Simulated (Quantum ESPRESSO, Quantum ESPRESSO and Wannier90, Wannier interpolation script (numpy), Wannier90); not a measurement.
# FeNi: anisotropy of the anomalous Hall effect

The moments of FeNi are set along different axes. Does the Hall vector follow them, and does its size change?

Program: Quantum ESPRESSO and Wannier90. Level of theory: PBE, plane waves, spinors with spin–orbit coupling; Wannier interpolation. Results are calculated unless marked as measured.

**1. The starting structure**

Symmetry: P4/mmm, No. 123, tetragonal system. Conventional cell: a = 2.533 Å, b = 2.533 Å, c = 3.582 Å, α = 90.00°, β = 90.00°, γ = 90.00°. Nearest to Fe lie 8 Ni at 2.53 Å and 4 Fe at 2.53 Å. Ni has 8 Fe at 2.53 Å and 4 Ni at 2.53 Å nearest. Farther neighbours are not listed.

The cell is taken from the Crystallography Open Database. 

**2. SCF on spinors, Quantum ESPRESSO**

Without spin–orbit coupling the anomalous Hall conductivity of a collinear magnet vanishes, so the run uses two-component states. It also sets the energy scale for the windows of the Wannier step. With the coupling on, the direction of the moments lowers the symmetry and decides which components may be finite.

Starting order: parallel moments, majority spin along (0.00, 0.00, 1.00).

File scf.in:

```
&control
  calculation = 'scf', prefix = 'w', outdir = './tmp', pseudo_dir = './pseudo'
/
&system
  ibrav = 0, nat = 2, ntyp = 2
  ecutwfc = 83
  occupations = 'smearing', smearing = 'fd', degauss = 0.003675
  nbnd = 55
  noncolin = .true., lspinorb = .true.
  starting_magnetization(1) = 0.262, angle1(1) = 0.0000, angle2(1) = 0.0000
  starting_magnetization(2) = 0.083, angle1(2) = 0.0000, angle2(2) = 0.0000
/
&electrons
  conv_thr = 1e-09, mixing_beta = 0.4, mixing_mode = 'plain', electron_maxstep = 100
/
CELL_PARAMETERS angstrom
 2.53300000 0.00000000 0.00000000
 0.00000000 2.53300000 0.00000000
 0.00000000 0.00000000 3.58200000
ATOMIC_SPECIES
 Fe 1.0 Fe.upf
 Ni 1.0 Ni.upf
ATOMIC_POSITIONS crystal
 Fe 0.00000000 0.00000000 0.00000000
 Ni 0.50000000 0.50000000 0.50000000
K_POINTS automatic
 8 8 6 0 0 0
```

On the command line:

```bash
> OMP_NUM_THREADS=1 mpirun -n 4 pw.x -nk 4 -in scf.in > scf.out
```

The log of the run:

```text
[excerpt: banner, timings and solver notes left out]
Program PWSCF v.7.5 starts
     bravais-lattice index     =            0
     lattice parameter (alat)  =       4.7867  a.u.
     unit-cell volume          =     155.0931 (a.u.)^3
     number of atoms/cell      =            2
     number of atomic types    =            2
     number of electrons       =        34.00
     number of Kohn-Sham states=           55
[...]
Called by *egterg:
     Called by h_psi:
                                        0.00s GPU  (     661 calls)
     General routines
     Parallel routines
=------------------------------------------------------------------------------=
   JOB DONE.
=------------------------------------------------------------------------------=
=------------------------------------------------------------------------------=
   JOB DONE.
=------------------------------------------------------------------------------=
[key lines of the parts left out:]
total magnetization       =     0.00    -0.00     3.40 Bohr mag/cell
!    total energy              =    -586.19191205 Ry
the Fermi energy is    18.0052 ev
convergence has been achieved in  13 iterations
```

The job ended after 39 s (4 MPI ranks of Intel Xeon 6975P-C (Granite Rapids), shared host).

Numbers from this step:

| Item | Value |
| --- | --- |
| Fermi energy | 18.01 eV |
| magnetization | 0, 0, 3.4 μB |
| absolute magnetization | 3.71 μB |

The run ends ferromagnetic, in the typed pattern.

**3. Non-self-consistent run**

This interface needs every point of a uniform mesh, without symmetry, and many empty states for the outer window.

File nscf.in:

```
&control
  calculation = 'nscf', prefix = 'w', outdir = './tmp', pseudo_dir = './pseudo', verbosity = 'low'
/
&system
  ibrav = 0, nat = 2, ntyp = 2
  ecutwfc = 83
  occupations = 'smearing', smearing = 'fd', degauss = 0.003675
  nbnd = 90
  noncolin = .true., lspinorb = .true.
  starting_magnetization(1) = 0.262, angle1(1) = 0.0000, angle2(1) = 0.0000
  starting_magnetization(2) = 0.083, angle1(2) = 0.0000, angle2(2) = 0.0000
  nosym = .true., noinv = .true.
/
&electrons
  conv_thr = 1e-09, mixing_beta = 0.4, mixing_mode = 'plain', electron_maxstep = 100, diago_full_acc = .true.
/
CELL_PARAMETERS angstrom
 2.53300000 0.00000000 0.00000000
 0.00000000 2.53300000 0.00000000
 0.00000000 0.00000000 3.58200000
ATOMIC_SPECIES
 Fe 1.0 Fe.upf
 Ni 1.0 Ni.upf
ATOMIC_POSITIONS crystal
 Fe 0.00000000 0.00000000 0.00000000
 Ni 0.50000000 0.50000000 0.50000000
K_POINTS crystal
100
 0.0000000000 0.0000000000 0.0000000000 0.01000000
 0.0000000000 0.0000000000 0.2500000000 0.01000000
 0.0000000000 0.0000000000 0.5000000000 0.01000000
 ... (the rest of the uniform mesh)
```

On the command line:

```bash
> OMP_NUM_THREADS=1 mpirun -n 4 pw.x -nk 4 -in nscf.in > nscf.out
```

The log of the run:

```text
[excerpt: banner, timings and solver notes left out]
[banner, memory and clock lines left out]
     bravais-lattice index     =            0
     lattice parameter (alat)  =       4.7867  a.u.
     unit-cell volume          =     155.0931 (a.u.)^3
     number of atoms/cell      =            2
     number of atomic types    =            2
     number of electrons       =        34.00
     number of Kohn-Sham states=           90
     kinetic-energy cutoff     =      83.0000  Ry
     charge density cutoff     =     332.0000  Ry
[...]
new r_m :   0.4125 (alat units)  1.9744 (a.u.) for type    2
     The potential is recalculated from file :
     ./tmp/w.save/charge-density
     Starting wfcs are   40 randomized atomic wfcs +   50 random wfcs
     Band Structure Calculation
     End of band structure calculation
     Number of k-points >= 100: set verbosity='high' to print the bands.
     the Fermi energy is    18.0842 ev
     (compare with:    18.0052 eV, computed in scf)
     XML data file, pseudopotentials, collected wavefunctions
                                        0.00s GPU  (     912 calls)
                                        0.00s GPU  (     912 calls)
```

Run time: 61 s. Hardware: 4 MPI ranks.

**4. Overlaps, projections and spin matrices**

Overlaps between neighbouring points give spreads and the position operator; the spin matrices serve the spin current.

File pw2wan.in:

```
&inputpp
  outdir = './tmp', prefix = 'w', seedname = 'w'
  write_mmn = .true., write_amn = .true., write_spn = .true., spn_formatted = .true.
/
```

On the command line:

```bash
> OMP_NUM_THREADS=1 mpirun -n 4 pw2wannier90.x -in pw2wan.in > pw2wannier90.out
```

The log of the run:

```text
[excerpt: banner, timings and solver notes left out]
[banner, memory and clock lines left out]
     Reading nscf_save data
     ./tmp/w.save/
     IMPORTANT: XC functional enforced from input :
     Exchange-correlation= PBE
                           (   1   4   3   4   0   0   0)
     Any further DFT definition will be discarded
     Please, verify this is what you really want
     Reading collected, re-writing distributed wavefunctions
      Spin CASE ( non-collinear )
  Wannier mode is: standalone
  -----------------
  *** Reading nnkp
  -----------------
[...]
0.000000    0.000000    0.000000  1  1  1    1.000000
[... cut ...]
  *** Compute  A projections
  Number of local k points =      100
  AMN calculated
  ---------------
  *** Compute  M
  ---------------
  Number of local k points =      100
  MMN calculated
  ------------------
  *** Compute  Spin
  ------------------
  Number of local k points =      100
  SPIN calculated
  *** Orbital terms are not computed
  *** SHC terms are not computed
  ----------------
  *** Write bands
  ----------------
  *** Plot info is not printed
  *** Parity info is not printed
  ------------
  *** Stop pp
  ------------
     Internal routines:
     Internal routines:
```

Wall time 17 s (4 MPI ranks).

**5. Wannier90**

The subspace is chosen for smoothness across the zone with the frozen states kept; with no localisation steps the functions are the projections of the trial orbitals on that subspace.

File w.win:

```
num_wann = 36
num_bands = 74
exclude_bands = 1-16
dis_win_max = 69.99
dis_froz_max = 21.01
dis_num_iter = 100
dis_conv_tol = 1e-7
dis_mix_ratio = 0.8
num_iter = 0
conv_tol = 1e-6
conv_window = 4
num_print_cycles = 50
guiding_centres = true
spinors = true
spn_formatted = true
write_u_matrices = true
begin projections
f=0.000000,0.000000,0.000000:s;p;d
f=0.500000,0.500000,0.500000:s;p;d
end projections
begin unit_cell_cart
ang
 2.53300000 0.00000000 0.00000000
 0.00000000 2.53300000 0.00000000
 0.00000000 0.00000000 3.58200000
end unit_cell_cart
begin atoms_frac
Fe 0.00000000 0.00000000 0.00000000
Ni 0.50000000 0.50000000 0.50000000
end atoms_frac
mp_grid = 5 5 4
begin kpoints
 0.0000000000 0.0000000000 0.0000000000
 0.0000000000 0.0000000000 0.2500000000
 0.0000000000 0.0000000000 0.5000000000
 ... (the rest of the uniform mesh)
end kpoints
```

On the command line:

```bash
> OMP_NUM_THREADS=1 mpirun -n 4 wannier90.x w > wannier90.out
```

The log of the run:

```text
[excerpt: banners, tables of k-points and intermediate centres left out]
                                    SYSTEM
                                    ------
                              Lattice Vectors (Ang)
                    a_1     2.533000   0.000000   0.000000
                    a_2     0.000000   2.533000   0.000000
                    a_3     0.000000   0.000000   3.582000
                   Unit Cell Volume:      22.98243  (Ang^3)
                        Reciprocal-Space Vectors (Ang^-1)
                    b_1     2.480531   0.000000   0.000000
[...]
 All done: wannier90 exiting
```

Hardware: 4 MPI ranks.

Numbers from this step:

| Item | Value |
| --- | --- |
| gauge-invariant spread | 18.64 Å² |
| diagonal spread | 1.18e-5 Å² |
| off-diagonal spread | 15.67 Å² |
| total spread | 34.30 Å² |

Interpolated by postw90 (geninterp) along a path through the zone, the model misses the run's bands near the Fermi energy by 19 meV r.m.s. (236 meV at most).

**6. Berry-phase sums**

Now the model is summed over the zone. Several meshes show the convergence; the finer ones use the symmetry of the state to skip equivalent points.

A script takes Wannier90's subspace and gauge as they are, with no iterations of its own, and reads the exact spin matrices. Pairs of states closer than 0.02 eV are damped in the spin and orbital sums (the key broadening serves the optics alone). Meshes are rounded to multiples of the Wannier mesh, and the results are averaged over the point group, which imposes its zeros and equalities. Vectors are given as (σ_yz, σ_zx, σ_xy). The axis is that of the majority spin, which the programs print as a positive magnetization (up less down electrons); the magnetic moment of electrons points against their spin, so papers that count along it give the other sign.

File berry.in:

```
seed = w
model = wannier90
reduce_mesh = true
fermi_energy = 18.00524
temperature = 200
threads = 4
electrons = 18
moments = -0.000 0.000 2.785  -0.000 0.000 0.711
meshes = 35 35 28  80 80 64  120 120 96
outer_window = 9.05 69.99
frozen_window = 9.05 21.01
broadening = 0.1
plane = -0.0 -0.5 -0.5  0 1 0  0 0 1
plane_points = 61
node_window = 0.2
node_mesh = 14
```

On the command line:

```bash
> python berry.py berry.in
```

The log of the run:

```text
Wannier interpolation of Berry-phase quantities

 bands 74, functions 36, k-points 100 (5 5 4), neighbours 6
 states in the outer window: 64 to 73; frozen: 20 to 24
 subspace: Omega_I = 18.6380 A^2 [...]; least singular value of the projections 2.64e-01; [...]; share on the trial orbitals 0.9797
 total spread 34.3034 A^2
   n      centre (A)                     spread (A^2)
   1    0.0000    0.0000    0.0000     1.6120
   2    0.0000    0.0000    0.0000     1.6214
   3    0.0000    0.0000    0.0000     1.5508
   4    0.0000    0.0000    0.0000     1.5705
   5    0.0000    0.0000    0.0000     1.5161
   6    0.0000    0.0000    0.0000     1.5460
[...]
sums are averaged over 16 operations of the point group (8 with time reversal)
 Fermi level of the model for 18 electrons at 200 K: 18.0686 eV (+63 meV from the typed one)
 model ready after 19 s

 anomalous Hall conductivity at the Fermi level (S/cm)
   mesh            T = 0: yz          zx          xy    |  T: yz          zx          xy       seconds   points summed
   35   35   28          0.0         0.0      -134.7  |         0.0         0.0      -186.4      24.6     34300
   80   80   64          0.0         0.0      -170.4  |         0.0         0.0      -154.6      28.4     40500
  120  120   96          0.0         0.0      -160.2  |         0.0         0.0      -154.5      82.4    118300
 mesh 35 35 28: spin Hall z:xy x:yz y:zx     120.7     175.2     185.6; orbital    1309.7    1786.5    1534.7; Nernst   0.000   0.000  -0.690
 mesh 80 80 64: spin Hall z:xy x:yz y:zx     114.0     270.2     166.1; orbital    1313.1    1823.4    1539.0; Nernst   0.000   0.000  -0.149
 mesh 120 120 96: spin Hall z:xy x:yz y:zx     116.0     261.0     187.5; orbital    1306.8    1810.6    1527.5; Nernst   0.000   0.000  -0.258
 largest part removed by the averaging on the shifted mesh 35 35 28 (noise of model and mesh): ahc 52, shc 85, ohc 58

 at the Fermi level, T = 200 K: states below 18.000, density of states 1.316 /eV a cell
 anomalous Nernst conductivity yz zx xy (A/(m K)):     0.000     0.000    -0.258
 plasma energies xx yy zz (eV):    6.637    6.637    6.196
 spin moment of the model (muB):    0.000    0.000    3.358
 orbital moment about the atoms (muB):   0.0000   0.0000   0.1084
 spin Hall conductivity ((hbar/e) S/cm); rows current, columns field
   x         0.0        0.0        0.0
             0.0        0.0      261.0
             0.0     -187.5        0.0
   y         0.0        0.0     -261.0
             0.0        0.0        0.0
           187.5        0.0        0.0
   z         0.0      116.0        0.0
          -116.0        0.0        0.0
             0.0        0.0        0.0
 orbital (atom-centred) Hall conductivity ((hbar/e) S/cm); rows current, columns field
   x         0.0        0.0        0.0
             0.0        0.0     1810.6
             0.0    -1527.5        0.0
   y         0.0        0.0    -1810.6
             0.0        0.0        0.0
          1527.5        0.0        0.0
   z         0.0     1306.8        0.0
         -1306.8        0.0        0.0
             0.0        0.0        0.0
[...]
curvature map on 61 x 61 points: largest |Omega| x y z (A^2)        0.0        1.6      432.6

 touching points of neighbouring bands within 0.2 eV: 4 found (5 s; the search isn't exhaustive)
    k (fractional)              lower band  E-EF (eV)  Chern number
  -0.1373  -0.4974   0.0000       17      -0.015 line or unresolved
  -0.4974  -0.1373   0.0000       17      -0.015 line or unresolved
   0.1442   0.4708   0.0000       17       0.025 line or unresolved
   0.4708   0.1442   0.0000       17       0.025 line or unresolved

 done after 164 s
```

Wall time 2.7 min (4 threads); peak memory 0.45 GiB.

Counting electrons on the dense mesh moves the Fermi energy by +63 meV from the typed one; the mesh and smearing of the self-consistent run and the miss of the model all enter. All sums of the script use the moved value.

The model follows the run's bands within 1.5 eV of the Fermi energy to 19 meV r.m.s. and 236 meV at worst, inside the 50 and 400 meV that were set as limits.

On the meshes from coarse to fine the Hall conductivity along the spin axis at 200 K reads -186, -155 and -154 S/cm. The last step changes it by under 1 %.

On the meshes from coarse to fine the spin Hall component z:xy at 200 K reads 121, 114 and 116 (hbar/e) S/cm. The last step changes it by about 2 %, so at the Fermi energy the sum has settled for this model.

T = 200 K, mesh [120, 120, 96]. Table of anomalous Hall conductivity, xy by shift of the Fermi energy, zero at the neutral filling:

```tsv
shift of the Fermi energy (eV)	anomalous Hall conductivity, xy (S/cm)
-1.50	-73.8
-1.35	619
-1.20	-462
-1.05	-3337
-0.95	-2735
-0.80	-1688
-0.65	-751
-0.50	-790
-0.35	-509
-0.20	-274
-0.05	-181
0.00	-154
0.05	-122
0.20	-94.3
0.35	-35.2
0.50	203
0.65	263
0.80	500
0.95	-102
1.05	-88
1.20	505
1.35	-124
1.50	43.5
```

T = 200 K, mesh [120, 120, 96]. The spin Hall conductivity, z:xy by shift of the Fermi energy, zero at the neutral filling:

shift of the Fermi energy (eV), spin Hall conductivity, z:xy ((hbar/e) S/cm) and a bar from the least value:
```
    -1.50       -362 
    -1.40         82 #########
    -1.30        375 ################
    -1.20        523 ###################
    -1.10       1065 ##############################
    -1.00        803 #########################
    -0.90        502 ##################
    -0.80        604 ####################
    -0.65        382 ################
    -0.55        205 ############
    -0.45        164 ###########
    -0.35        162 ###########
    -0.25        146 ###########
    -0.15        136 ##########
    -0.05        121 ##########
     0.00        116 ##########
     0.05        111 ##########
     0.15         98 ##########
     0.25         86 #########
     0.35         76 #########
     0.45         94 ##########
     0.55        187 ############
     0.65        248 #############
     0.80        369 ###############
     0.90        232 ############
     1.00        -76 ######
     1.10        198 ############
     1.20        275 #############
     1.30        109 ##########
     1.40        -72 ######
     1.50         69 #########
```

**7. Self-consistent run, Quantum ESPRESSO**

The moments are set along another axis, and the chain is run anew.

Starting order: parallel moments, majority spin along (1.00, 0.00, 0.00).

Changes to scf.in since step 2:

```diff
@@ -9,4 +9,4 @@
   noncolin = .true., lspinorb = .true.
-  starting_magnetization(1) = 0.262, angle1(1) = 0.0000, angle2(1) = 0.0000
-  starting_magnetization(2) = 0.083, angle1(2) = 0.0000, angle2(2) = 0.0000
+  starting_magnetization(1) = 0.262, angle1(1) = 90.0000, angle2(1) = 0.0000
+  starting_magnetization(2) = 0.083, angle1(2) = 90.0000, angle2(2) = 0.0000
 /
```

On the command line:

```bash
> OMP_NUM_THREADS=1 mpirun -n 4 pw.x -nk 4 -in scf.in > scf.out
```

The log of the run:

```text
[excerpt: banner, timings and solver notes left out]
[banner, memory and clock lines left out]
     bravais-lattice index     =            0
     lattice parameter (alat)  =       4.7867  a.u.
     unit-cell volume          =     155.0931 (a.u.)^3
     number of atoms/cell      =            2
     number of atomic types    =            2
     number of electrons       =        34.00
[...]
xc contribution           =     -78.41298162 Ry
     ewald contribution        =    -392.14953150 Ry
     total magnetization       =     3.40    -0.00     0.00 Bohr mag/cell
     absolute magnetization    =     3.71 Bohr mag/cell
     convergence has been achieved in  13 iterations
     XML data file, charge density, pseudopotentials, collected wavefunctions
                                        0.00s GPU  (    1135 calls)
                                        0.00s GPU  (    1135 calls)
[key lines of the parts left out:]
!    total energy              =    -586.19190359 Ry
the Fermi energy is    18.0055 ev
```

Elapsed: 57 s, on 4 MPI ranks.

Numbers from this step:

| Quantity | Value |
| --- | --- |
| Fermi energy | 18.01 eV |
| magnetization | 3.4, 0, 0 μB |
| absolute magnetization | 3.71 μB |

The run ends ferromagnetic, in the typed pattern.

(Part 1 of 2 ends here.)

[Logs and program files are shortened in this print: banners, set-up blocks, solver, clock and traceback lines can be left out without a mark of their own.]

[Logs are printed without paths, hosts, clocks, repeated set-up lines and the standing remarks that a program may print on its own settings, such as how far it seeks lower states.]

[Hosts, paths, dates, database ids (printed as entryN), source tags and the programs' standing remarks are cut or masked in the printed files.]

[Where a cell is said to come from a database of computed structures, the database is the Materials Project.]

[Lattice constants of own cells that a recipe calls measured were typed without a cited source.]
